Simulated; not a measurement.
# The substitutional impurity Lu_Mg in MgF2 (P4_2/mnm) at charge −1, part 3 of 3

Aim: the structure, spin and electronic states of Lu_Mg in MgF2 (P4_2/mnm) with charge −1. The model is a cell of 72 host atoms with 1 Mg taken out and 1 Lu put in.

Plane-wave PAW DFT, PBEsol; relaxation and single points of a defect supercell at fixed charge in a uniform background.

So far. Step 3 (Single point on the relaxed structure): Under PBEsol at the first k-point of a 2×2×2 shifted mesh, the highest filled state is spin up, spread over 38 of 72 atoms, and the lowest empty one, 0.38 eV below it, is spin down, spread over 56 of 72 atoms.

**3. Single point on the relaxed structure (continued)**

Level of this step: plane-wave PAW DFT, PBEsol; single point of a charged defect supercell on the structure relaxed with PBEsol; PAW set soft_1.

Valence density in the ab plane at fractional z = 0.667, through the centre, with atoms of Mg and F and Lu within 0.45 Å of it. It is the smooth field of the valence electrons, not physical close to the nuclei.

Ten steps, logarithmic in the rise over the least value, from '_' (0 e/Å³) to '@' (37 e/Å³), each cell a mean:
```
##++__________________::**##++__________________--##
::..__________..::::::..::::..__________..::--::..::
______________::++**==::________________::++**==::__
____________..--**##++::______________..--**##++::__
______________::++++==..________________::==++==..__
________..____..::::..____________....__....::..____
____..----::..________________..--==--..____________
__..--****==::________________::**##++::____________
__..--**##++::______________..--**##++::____________
__..::==++--..__________......::--==--..____________
**--........__________::==++==::......__________..++
%%**..______________..==##%%%%==..______________--##
##++..______________..==%%@@%%++..______________::**
--..________..::----..--**####==..______..::--::..::
____________::++**++--..::----..________::++**==::__
____________::++##**--..__....________..--**##++::__
____________..==++==::__________________::++++==..__
______________......____________________....::..____
____..----::..__________________......______________
__..--****==..________________..--====::____________
__..==**##++::________________::++##**==..__________
__..::==++--..________________..==****--..__________
++--......____________..==++--..::----..________..==
%%**..________________--##%%**..________________==%%
```
Columns run along a (9.3 Å), rows up along b (9.3 Å). Atoms in or near the plane, at fractional coordinates: Mg at (0.00, 0.00), F at (0.32, 0.35), F at (0.15, 0.15), Mg at (0.00, 0.50), F at (0.35, 0.84), F at (0.15, 0.65), Mg at (0.50, 0.00), F at (0.85, 0.35), F at (0.68, 0.12), Lu at (0.51, 0.48), F at (0.85, 0.85), F at (0.66, 0.65).

Electrostatic potential energy in the ab plane at fractional z = 0.667, through the centre, with atoms of Mg and F and Lu within 0.45 Å of it. With pseudopotentials it is smooth inside the atoms' cores, unlike the true potential.

Ten even steps from '_' (-62 eV) to '@' (11 eV), each cell a mean:
```
__--##@@@@@@@@@@@@@@%%++..__::##@@@@@@@@@@@@@@%%++__
++##%%@@@@@@@@@@@@%%%%%%**++##%%@@@@@@@@@@%%%%%%%%**
%%@@@@@@@@@@@@%%++==++%%@@%%@@@@@@@@@@@@%%==--++%%@@
@@@@@@@@@@@@@@##--::==%%@@@@@@@@@@@@@@@@##--::==%%@@
@@@@@@@@@@@@@@%%++==**@@@@@@@@@@@@@@@@@@%%++==**@@@@
@@@@@@@@@@@@@@@@@@%%@@@@@@@@@@@@@@@@@@@@@@@@@@@@@@@@
@@@@@@%%##%%@@@@@@@@@@@@@@@@@@@@##**##@@@@@@@@@@@@@@
@@@@##==--++@@@@@@@@@@@@@@@@@@%%==--==%%@@@@@@@@@@@@
@@@@##----++@@@@@@@@@@@@@@@@@@%%==--==%%@@@@@@@@@@@@
##%%%%**++##@@@@@@@@@@@@%%%%%%%%##**##@@@@@@@@@@%%%%
::++%%@@@@@@@@@@@@@@%%##++--==##%%@@@@@@@@@@@@%%##--
__..##@@@@@@@@@@@@@@%%++..____==##@@@@@@@@@@@@%%==__
__--##@@@@@@@@@@@@@@%%==______--##@@@@@@@@@@@@%%++..
++##%%@@@@@@@@%%##%%%%**::__..++%%@@@@@@@@%%%%%%%%**
%%@@@@@@@@@@@@++--==##%%**++**%%@@@@@@@@%%++==++%%@@
@@@@@@@@@@@@%%==::--##@@%%%%@@@@@@@@@@@@##--::==%%@@
@@@@@@@@@@@@@@**++**@@@@@@@@@@@@@@@@@@@@%%++==**@@@@
@@@@@@@@@@@@@@@@@@@@@@@@@@@@@@@@@@@@@@@@@@@@%%@@@@@@
@@@@@@%%##%%@@@@@@@@@@@@@@@@@@@@@@@@@@@@@@@@@@@@@@@@
@@@@##==--++@@@@@@@@@@@@@@@@@@@@%%++**%%@@@@@@@@@@@@
@@@@**----++@@@@@@@@@@@@@@@@@@@@++----**@@@@@@@@@@@@
%%%%%%++++%%@@@@@@@@@@%%%%##%%%%++--==##@@@@@@@@%%%%
::++%%@@@@@@@@@@@@@@@@##--::++%%%%####@@@@@@@@%%##--
__..##@@@@@@@@@@@@@@%%==____..##@@@@@@@@@@@@@@%%==__
```
Columns run along a (9.3 Å; values clipped at the 3rd and 97th percentile), rows up along b (9.3 Å). Atoms in or near the plane, at fractional coordinates: Mg at (0.00, 0.00), F at (0.32, 0.35), F at (0.15, 0.15), Mg at (0.00, 0.50), F at (0.35, 0.84), F at (0.15, 0.65), Mg at (0.50, 0.00), F at (0.85, 0.35), F at (0.68, 0.12), Lu at (0.51, 0.48), F at (0.85, 0.85), F at (0.66, 0.65).

From the caveats of place-levels on the PBEsol run of this state at a 2×2×2 shifted mesh, each cut to its opening words:

- charge −1 (2 μB): it parts from the run at its places by a charge that spreads by about 3.8 Å along one vector (1.6 Å or more is wide), by its potential at epsilon [2.03, 2.03, [...]
- charge −1 (2 μB): its alignment with the host at atomic sites is doubtful: the mean over the far sites moves by -0.0573 eV from their farther parts to their nearer, more than [...]
- charge −1 (2 μB): its displacements don't fall off away from the defect: farther atoms stand 0.029 Å off the host's places
- charge −1 (2 μB): its moments are held at its close (magnetization.spin_locking), by a field of 0.196 eV a Bohr magneton, and its energy and levels are of the state that this [...]

**4. Results**

* charge: −1
* total moment: 2.00 μB, locked in the input
* energy over the lowest state of this charge, uncorrected: 0.50 eV
* energy gained in the first finished relaxation of this state as set up: 2.45 eV, from the randomly displaced start
* largest displacement from the ideal sites: 0.40 Å
* neighbours of Lu68: F 2.11, F 2.15, F 2.15, F 2.15, F 2.22, F 2.23 Å
* move of Lu68 off its site: 0.25 Å
* highest filled state at the first k-point: spin up, spread over 38 of 72 atoms
* lowest empty state at the first k-point: 0.38 eV below it, spin down, spread over 56 of 72 atoms

What this shows: At charge −1 the cell relaxes by 2.45 eV from its start (a figure that depends in part on that start) in its first finished relaxation; after the last one (PBEsol) atoms stand up to 0.40 Å from the ideal sites; at the first k-point the highest filled state is spread over 38 of 72 atoms and the lowest empty one lies 0.38 eV below it. place-levels (PBEsol) holds charge −1 at 0 μB (lowest) and 2 μB (0.52 eV over the lowest), and puts (0/−1) at 6.98 eV (with band filling) above the valence top, with a gap of 6.89 eV. Another run of this charge, with another spin or start, lies 0.50 eV lower under PBEsol at a 2×2×2 shifted mesh, so this is not the ground state. The energy fell by 2.449 eV from the randomly displaced start; against the sites as typed, F48 ends farthest off, by 0.40 Å, once the mean shift is taken out. Under PBEsol the spin or a carrier reads as spread out; as far as it is, those hyperfine couplings shrink as the cell grows and aren't those of a centre alone. What this leaves open: PBEsol makes the gap too small and tends to spread out bound carriers; spin–orbit coupling, which can matter with heavy atoms, is left out.

Measured cost of this study's runs, whether or not they are used above:

| run | level | formula | atoms | charge | k-mesh | cutoff | hardware | runs | wall time |
| --- | --- | --- | --- | --- | --- | --- | --- | --- | --- |
| relaxation of atoms | PBEsol | LuMg23F48; MgF2 | 18 to 72 | -1 to +1 | 1×1×1 to 2×2×1 | 420 eV | 4 threads of Arm Neoverse V1, shared host | 3 | 2.3 s to 1.9 min each |
| relaxation of atoms | PBEsol, spin-polarised | LuMg23F48 | 72 | -1 to 0 | 1×1×1 | 420 eV | 4 threads of Arm Neoverse V1, shared host | 2 | 3.5 to 8.7 min each |
| write-host-input (post-processing) | PBEsol | MgF2 | 6 | 0 | – | – | 4 threads of Arm Neoverse V1, shared host | 1 | 0.56 s |
| SCF and bands | PBEsol | MgF2 | 6 | 0 | 6×6×9 | 420 eV | 4 threads of Arm Neoverse V1, shared host | 2 | 3.2 to 3.4 s each |
| SCF, from a saved state | PBEsol | LuMg23F48 | 72 | -1 to +1 | 2×2×2 | 420 eV | 4 threads of Arm Neoverse V1, shared host | 2 | 90 s to 1.9 min each |
| SCF, from a saved state | PBEsol, spin-polarised | LuMg23F48 | 72 | 0 | 2×2×2 | 420 eV | 4 threads of Arm Neoverse V1, shared host | 3 | 5.6 to 6.4 min each |
| SCF and fields at the nuclei, from a saved state | PBEsol, spin-polarised | LuMg23F48 | 72 | -1 to 0 | 2×2×2 | 420 eV | 4 threads of Arm Neoverse V1, shared host | 2 | 3.7 to 4.5 min each |
| SCF | PBEsol | MgF2 | 18 | 0 | 4×4×2 | 420 eV | 4 threads of Arm Neoverse V1, shared host | 1 | 1.7 s |
| place-levels (post-processing) | PBEsol | LuMg23F48 | 72 | 0 | – | – | 4 threads of Arm Neoverse V1, shared host | 2 | 0.17 to 0.53 s each |
| cell relaxation | PBEsol | MgF2 | 6 | 0 | 6×6×9 | 420 eV | 4 threads of Arm Neoverse V1, shared host | 1 | 7.5 s |
| DFPT phonons | PBEsol | MgF2 | 6 | 0 | 5×5×8 | 420 eV | 4 threads of Arm Neoverse V2, shared host | 1 | 34 s |
| SCF | PBEsol | MgF2 | 6 to 72 | 0 | 1×1×1 to 6×6×9 | 420 eV | 4 threads of Arm Neoverse V2, shared host | 2 | 1.5 to 6.5 s each |
| relaxation of atoms | PBEsol | MgF2 | 72 | 0 | 1×1×1 | 420 eV | 4 threads of Arm Neoverse N1, shared host | 1 | 2.1 min |
| cell relaxation | PBEsol | Mg | 2 | 0 | 14×14×8 | 420 eV | 2 threads of Arm Neoverse V2, shared host | 1 | 5.9 s |
| cell relaxation | PBEsol | Lu | 2 | 0 | 13×13×7 | 420 eV | 2 threads of Arm Neoverse V2, overloaded host | 1 | 53 s |
| relaxation of atoms | PBEsol | F | 2 | 0 | 1×1×1 | 420 eV | 2 threads of Arm Neoverse V2, shared host | 1 | 12 s |

Each time is that of one step. Some steps read the files of earlier runs, which need not all be listed here.

[Logs are printed without paths, hosts, clocks, repeated set-up lines and the standing remarks that a program may print on its own settings, such as how far it seeks lower states.]

[Hosts, paths, dates, database ids (printed as entryN), source tags and the programs' standing remarks are cut or masked in the printed files.]

[A defect's name tells the site on which it was built; relaxed atoms can leave that site.]

[For some hosts the program warned that the k-mesh of the response run may be too coarse for force constants and the static dielectric constant; such warnings are not shown here.]
